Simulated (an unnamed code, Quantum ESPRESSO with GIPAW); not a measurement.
# From a field gradient to a quadrupolar line: 39K in KBF4 (Avogadrite)

A plane-wave PAW calculation (PBEsol, the unnamed code) gives this electric field gradient, in 10²¹ V/m² and Cartesian axes, at one K site of KBF4 (Avogadrite) (atom 1; KF12; site symmetry m):

```
     -0.5081        0.0000       -0.0723
      0.0000        0.6654        0.0000
     -0.0723        0.0000       -0.1573
```

39K has spin 3/2, Q = 0.0603 barn and |γ|/2π = 1.9893 MHz/T. The cell is the Pnma form of a database entry, atoms relaxed, static and at 0 K. The PAW files were made for PBE.

**Task.** Find C_Q, η_Q and ν_Q, and the shift and width of the central transition under fast MAS at 14.1 T and 20 T.

1. The tensor is symmetric and traceless. Its eigenvalues, ordered by size, are V_xx = -0.1430, V_yy = -0.5224 and V_zz = 0.6654.

2. η_Q = (V_xx − V_yy)/V_zz = 0.570.

3. C_Q = eQV_zz/h. One unit of 10²¹ V/m² with one barn gives 24.18 MHz, so C_Q = 24.18 × 0.0603 × 0.6654 = 0.970 MHz. A spectrum shows its size, not its sign.

4. ν_Q = 3C_Q/[2I(2I−1)] = 0.485 MHz in size, and P_Q = |C_Q|√(1 + η²/3) = 1.021 MHz.

5. The resonances lie at ν0 = 28.05 and 39.79 MHz, so ν_Q/ν0 is 0.017 at most and second order holds. The centre of gravity moves by δ_Q = −(3/40)(P_Q/ν0)² F × 10⁶ ppm, with F = [I(I+1) − 3/4]/[I²(2I−1)²] = 0.3333: -33.1 ppm at 14.1 T and -16.5 ppm at 20 T.

6. Summing the second-order term over orientations gives a full width of 76.8 ppm (2.2 kHz) and 38.2 ppm (1.5 kHz). In ppm both fall as 1/B²: (14.1/20)² = 0.497. The spinning rate must pass the static width for this shape to show cleanly.

Run time: 4 s on 4 threads of Arm Neoverse V1, shared host (unnamed code, SCF and fields at the nuclei, PBEsol, KBF4, 24 atoms, k-mesh 2×3×3, cutoff 420 eV).

[Banner, clock, file and message-heading lines were taken out of the pw.x and gipaw.x logs.]

[Logs are printed without paths, hosts, clocks, repeated set-up lines and the standing remarks that a program may print on its own settings, such as how far it seeks lower states.]

[Hosts, paths, dates, database ids (printed as entryN), source tags and the programs' standing remarks are cut or masked in the printed files.]

[This study's Quantum ESPRESSO runs used a patched development version (8.0dev).]
